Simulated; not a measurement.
# VO2F (Cc): H_i (bond centre, by O), q = −1, part 3 of 3

One charge state (−1) of a hydrogen interstitial in VO2F (Cc), run in a cell of 64 host atoms with 1 H put in.

Plane-wave PAW DFT, PBEsol; relaxation and single points of a defect supercell at fixed charge in a uniform background.

So far: Starting point; Geometry, PBEsol; Levels and charges at this geometry.

## (4) A twin run

Level of this step: plane-wave PAW DFT, PBEsol; relaxation of a defect supercell at fixed charge, one choice changed.

The first relaxation is repeated from another random start, with a change in its input.

qm1.try0/input.yaml

```yaml
crystal:
  lattice:
    - [9.1549039, -5.12504429, -0.00491974]
    - [9.1549039, 5.12504429, -0.00491974]
    - [-5.82112496, 0.0, 8.56778155]
  atoms:
    - { symbol: V, position: [0.38322631, 0.11783034, 0.39806361] }
    - { symbol: V, position: [0.11783034, 0.38322631, 0.14806361] }
[... 4 atom lines left out ...]
    - { symbol: F, position: [0.27176588, 0.30079637, 0.33587651] }
[... 9 atom lines left out ...]
    - { symbol: V, position: [0.38322631, 0.61783034, 0.39806361] }
[... 1 atom line left out ...]
    - { symbol: O, position: [0.24473451, 0.54972783, 0.30481959] }
[... 10 atom lines left out ...]
    - { symbol: O, position: [0.51556765, 0.49513562, 0.52941629] }
[... 1 atom line left out ...]
    - { symbol: F, position: [0.30079637, 0.77176588, 0.58587651] }
[... 9 atom lines left out ...]
    - { symbol: V, position: [0.61783034, 0.38322631, 0.64806361] }
[... 1 atom line left out ...]
    - { symbol: O, position: [0.49513562, 0.51556765, 0.77941629] }
    - { symbol: O, position: [0.54972783, 0.24473451, 0.55481959] }
[... 1 atom line left out ...]
    - { symbol: F, position: [0.77176588, 0.30079637, 0.83587651] }
    - { symbol: F, position: [0.80079637, 0.27176588, 0.58587651] }
[... 10 atom lines left out ...]
    - { symbol: O, position: [0.74473451, 0.54972783, 0.80481959] }
[... 5 atom lines left out ...]
    - { symbol: H, position: [0.546725, 0.450603, 0.603337] }
  host:
    repeats: [2, 2, 2]
    atoms:
      - { symbol: V, position: [0.76645262, 0.23566067, 0.79612723] }
      - { symbol: V, position: [0.23566067, 0.76645262, 0.29612723] }
      # ... 6 more atoms of the perfect host
total_charge: -1
basis:
  ecutwfc: 420
  xc_grid: 2
hamiltonian:
  xc: pbesol
kpoints:
  mp_grid: { grid: [1, 1, 1], shift: [0.25, 0.25, 0.25] }
scf:
  occupations: { method: fermi_dirac, width: 0.01 }
  max_iter: 100
output:
  forces: true
  charged_corrections:
    epsilon: [[5.36, 0.0, -1.05], [0.0, 4.78, 0.0], [-1.05, 0.0, 5.39]]
    static_epsilon: [[25.77, 0.0, -18.98], [0.0, 17.42, 0.0], [-18.98, 0.0, 27.15]]
    defect_position: [0.546725, 0.450603, 0.603337]
relax:
  f_tol: 0.02
  max_steps: 40
  random_displacement: { amplitude: 0.05, seed: 9453 }
magnetization:
  spin_polarized: true
  initial_magnetization: 2
```

Started as:

```sh
dft run input.yaml --threads 4 --pin off --max-ram 7536MiB --backend cpu --events-out ev --progress --plain --runs-dir out
```

Numbers of over 12 decimals in the logs are rounded to 6 here.

What it wrote:

```text
[...]
Crystal: 65 atoms, lattice volume = 803.695 Å³
Basis set: ecut = 420 eV, 15709 PW (Γ), exchange–correlation on 144×144×144 points (8 copies of the dense FFT grid, shifted against one another)
Bands: 323, of which v1, the nominal top of the filled ones, is band 257 counted from 1 (256 counted from 0)
Symmetry: 1 space group operations
k-points: 1
[...]
Starting moments: Σ|m| = 2 μB on 65 of 65 sites
[...]
SCF iter   1: F=—  HF=-76858.916544 eV  |F-HF|=—  |Δ(HF+E_count)|=         —  Δρ=9.42e-2 (↑9.42e-2 ↓9.18e-2)  dr2=2.95e2  dr2_m=3.66e-1  M=2.000 μB ∫|m|=2.076 μB  β_m=0.30  ethr=3.10e-3  ⟨swp⟩=6.0  Hψ=2320  notcnv=0  defer=39
[...]
spin=Collinear: Resta preconditioning applied to the charge; magnetization (m = ρ↑ − ρ↓) channel mixes plain (no charge-response kernel on spin).
SCF iter   2: F=—  HF=-76899.308144 eV  |F-HF|=—  |Δ(HF+E_count)|=         —  Δρ=3.72e-2 (↑3.63e-2 ↓3.72e-2)  dr2=7.19e1  dr2_m=6.60e-2  M=0.004 μB ∫|m|=0.354 μB  β_m=0.30  ethr=3.10e-3  ⟨swp⟩=3.5  Hψ=1279  notcnv=0  defer=121
[...]
SCF iter  17: F=-76941.872304 eV  HF=-76941.872305 eV  |F-HF|=9.77e-7  |Δ(HF+E_count)|=   2.08e-8  Δρ=6.20e-6 (↑4.10e-6 ↓6.20e-6)  dr2=1.06e-6  dr2_m=7.36e-8  M=0.870 μB ∫|m|=1.426 μB  ethr=6.38e-11  ⟨swp⟩=2.5  Hψ=1170  notcnv=0
SCF 1 converged in 17 iterations: F = -76941.872304 eV  dr2 = 1.06e-6
[...]
relax step   1: F+E_penalty+E_count = -76941.87230417 eV  Δ(F+E_penalty+E_count) = +0.000e0 eV  max|allowed force component| = 5.883e1 eV/Å  Δτ_max = 0.0000 Å  (17 SCF iters, dr2 threshold 1.00e-5 eV, accepted)
[...]
relax step   2: F+E_penalty+E_count = -76953.31277609 eV  Δ(F+E_penalty+E_count) = -1.144e1 eV  max|allowed force component| = 1.785e1 eV/Å  Δτ_max = 0.1793 Å  (12 SCF iters, dr2 threshold 1.00e-4 eV, accepted)
[...]
relax step   5: F+E_penalty+E_count = -76959.82746436 eV  Δ(F+E_penalty+E_count) = -8.810e-1 eV  max|allowed force component| = 2.234e0 eV/Å  Δτ_max = 0.1970 Å  (11 SCF iters, dr2 threshold 1.00e-4 eV, accepted)
[...]
relax step  10: F+E_penalty+E_count = -76961.20299671 eV  Δ(F+E_penalty+E_count) = -6.328e-2 eV  max|allowed force component| = 2.054e-1 eV/Å  Δτ_max = 0.1631 Å  (12 SCF iters, dr2 threshold 1.44e-6 eV, accepted)
[...]
relax step  15: F+E_penalty+E_count = -76961.50431846 eV  Δ(F+E_penalty+E_count) = -4.582e-2 eV  max|allowed force component| = 3.304e-1 eV/Å  Δτ_max = 0.0818 Å  (12 SCF iters, accepted)
[...]
relax step  20: F+E_penalty+E_count = -76961.52826574 eV  Δ(F+E_penalty+E_count) = -2.363e-3 eV  max|allowed force component| = 4.792e-2 eV/Å  Δτ_max = 0.0128 Å  (8 SCF iters, dr2 threshold 5.43e-6 eV, accepted)
[...]
relax step  23: F+E_penalty+E_count = -76961.52941092 eV  Δ(F+E_penalty+E_count) = -1.296e-4 eV  max|allowed force component| = 5.606e-3 eV/Å  Δτ_max = 0.0038 Å  (8 SCF iters, accepted)
NSCF: frozen V_eff on 1 k-points
[...]
SCF converged after 8 iterations
Magnetization: 1.9505 μB (257.9753 up, 256.0247 down)
Absolute magnetization: 2.9092 μB (∫|ρ↑−ρ↓|, with the PAW one-centre terms)
[...]
Per-site moments (μB) at R_I (Å): [(0.092026, 0.666598), (0.090096, 0.666990), (-0.010787, 0.666598), [... 62 left out ...]
Free energy (F): -76961.529411 eV
[...]
Internal energy: -76961.527093 eV  (E = F + TS)
E sigma→0 (E₀):  -76961.528252 eV
Entropy (-TS):   -0.002318 eV (-0.036 meV/atom)
Fermi energy:    5.295960 eV
[...]
--- Forces (eV/Å), atoms counted from 1 ---
  atom   1  V     -0.00344412     0.00219705    -0.00150016
  atom   2  V      0.00126858     0.00057466    -0.00290345
  [... 14 atoms left out ...]
  atom  17  V      0.00145613    -0.00174421     0.00083399
  [... 12 atoms left out ...]
  atom  30  O      0.00183982    -0.00204371    -0.00205346
  [... 1 atom left out ...]
  atom  32  F     -0.00075208     0.00027242    -0.00073107
  [... 9 atoms left out ...]
  atom  42  V      0.00063117     0.00160390     0.00379255
  [... 1 atom left out ...]
  atom  44  O      0.00144430     0.00006868    -0.00223552
  atom  45  O     -0.00040177    -0.00027671     0.00075349
  [... 1 atom left out ...]
  atom  47  F      0.00038034     0.00162877    -0.00056791
  atom  48  F     -0.00049536    -0.00035915     0.00033393
  [... 10 atoms left out ...]
  atom  59  O     -0.00094480    -0.00014182    -0.00124462
  [... 5 atoms left out ...]
  atom  65  H     -0.00189530     0.00018816     0.00117486
  max |Σ_I F_I| component: 4.71e-5 eV/Å
[...]
--- Band table (eV) ---
[...]
--- The result so far, ahead of a search for a lower minimum behind the relaxation; the run's own can be another ---
--- Relaxed structure (23 steps of the walk, 21 accepted, 0 SCFs on fresh bases) ---
  F+E_penalty+E_count = -76961.52941092 eV   max|allowed force component| = 5.606e-3 eV/Å
  atoms:
    - { symbol: V, position: [0.385798, 0.111847, 0.401571] }
    - { symbol: V, position: [0.116138, 0.382264, 0.152452] }
    [... 14 atoms left out ...]
    - { symbol: V, position: [0.386281, 0.616016, 0.399960] }
    [... 12 atoms left out ...]
    - { symbol: O, position: [0.479158, 0.546615, 0.577432] }
    [... 1 atom left out ...]
    - { symbol: F, position: [0.261761, 0.804262, 0.542027] }
    [... 9 atoms left out ...]
    - { symbol: V, position: [0.624682, 0.378223, 0.669474] }
    [... 1 atom left out ...]
    - { symbol: O, position: [0.530734, 0.480708, 0.807416] }
    - { symbol: O, position: [0.547304, 0.248005, 0.550264] }
    [... 1 atom left out ...]
    - { symbol: F, position: [0.809194, 0.258982, 0.794112] }
    - { symbol: F, position: [0.758252, 0.306762, 0.544632] }
    [... 10 atoms left out ...]
    - { symbol: O, position: [0.751047, 0.542239, 0.807137] }
    [... 5 atoms left out ...]
    - { symbol: H, position: [0.423759, 0.632532, 0.654613] }
    [... 65 atoms left out ...]
```

The job ended after 12 min (4 threads of Intel Xeon Platinum 8223CL at 3.00GHz (Skylake/Cascade Lake), shared host; peak memory 2.9 GiB; 44 min of CPU time).

The change under test: free moment. Keys that steer the run, such as step limits, occupations and the start, can differ too, as the input shows.

The steps of the relaxation (22 of 23):

```
step  energy less that of the first step (eV)  largest force component (eV/Å)
   1                                   0.0000                         58.8273
   2                                 -11.4405                         17.8545
   3                                 -14.8482                          9.8217
   4                                 -17.0742                          5.0515
   5                                 -17.9552                          2.2339
   6                                 -18.5948                          1.4280
   7                                 -18.8846                          1.3452
   8                                 -19.1437                          0.6947
   9                                 -19.2674                          0.1520
  10                                 -19.3307                          0.2054
  11                                 -19.4229                          0.2588
  13                                 -19.5862                          0.4785
  14                                 -19.5691                          0.6379
  15                                 -19.6320                          0.3304
  16                                 -19.6318                          0.4165
  17                                 -19.6477                          0.0707
  18                                 -19.6487                          0.1866
  19                                 -19.6536                          0.1173
  20                                 -19.6560                          0.0479
  21                                 -19.6566                          0.0536
  22                                 -19.6570                          0.0204
  23                                 -19.6571                          0.0056
```

Relaxation steps 14, 16 were tried and not accepted.

The atoms that moved most (Å, from the sites as typed, ahead of the random displacement, the mean shift of all atoms taken out):

```
atom      dx      dy      dz  length
 H65   0.244   1.558   0.444   1.638
 F31   0.221  -0.467  -0.436   0.676
 O30  -0.139   0.446   0.416   0.625
 F47   0.206  -0.411  -0.353   0.579
 F32   0.198   0.362  -0.371   0.555
 F48   0.174   0.393  -0.348   0.553
 F23   0.195  -0.367  -0.328   0.529
 F39   0.193  -0.346  -0.300   0.497
```

With the change (free moment) the relaxation ends 0.070 eV below the first, so the first run had not found the lowest structure or spin state.

## (5) Outcome

* charge: −1
* total moment: none, the run has no spin polarisation
* energy over the lowest state of this charge, uncorrected: 0.06 eV
* energy gained in the first finished relaxation of this state as set up: 18.88 eV, from the start as set up
* largest displacement from the places given at the start: 1.63 Å
* neighbours of H65: O 0.99, F 1.78, F 2.09, O 2.26, V 2.39, V 2.40 Å
* states at the filling edge: filled in part

At charge −1 the cell relaxes by 18.88 eV from its start (a figure that depends in part on that start) in its first finished relaxation; after the last one (PBEsol) atoms stand up to 1.63 Å from the places given at the start. Another run of this charge, with another spin or start, lies 0.06 eV lower under PBEsol at a 2×2×2 shifted mesh, a margin that sampling or further relaxation can turn. The energy fell by 18.879 eV from the randomly displaced start; against the sites as typed, H65 ends farthest off, by 1.63 Å, once the mean shift is taken out. H65 ends 1.63 Å from where it was put, so the defect's name tells the start alone. Under PBEsol at a 2×2×2 shifted mesh, some levels at the filling edge are filled in part, under a smearing of 0.01 eV. With the change (free moment) the relaxation ends 0.070 eV below the first, so the first run had not found the lowest structure or spin state. Fixed occupations did not converge here, and a width of 0.01 eV did. What this leaves open: PBEsol makes the gap too small and tends to spread out bound carriers; force components of up to 0.20 eV/Å remain in a run at the final settings.

[Logs are printed without paths, hosts, clocks, repeated set-up lines and the standing remarks that a program may print on its own settings, such as how far it seeks lower states.]

[Hosts, paths, dates, database ids (printed as entryN), source tags and the programs' standing remarks are cut or masked in the printed files.]

[A defect's name tells the site on which it was built; relaxed atoms can leave that site.]

[For some hosts the program warned that the k-mesh of the response run may be too coarse for force constants and the static dielectric constant; such warnings are not shown here.]
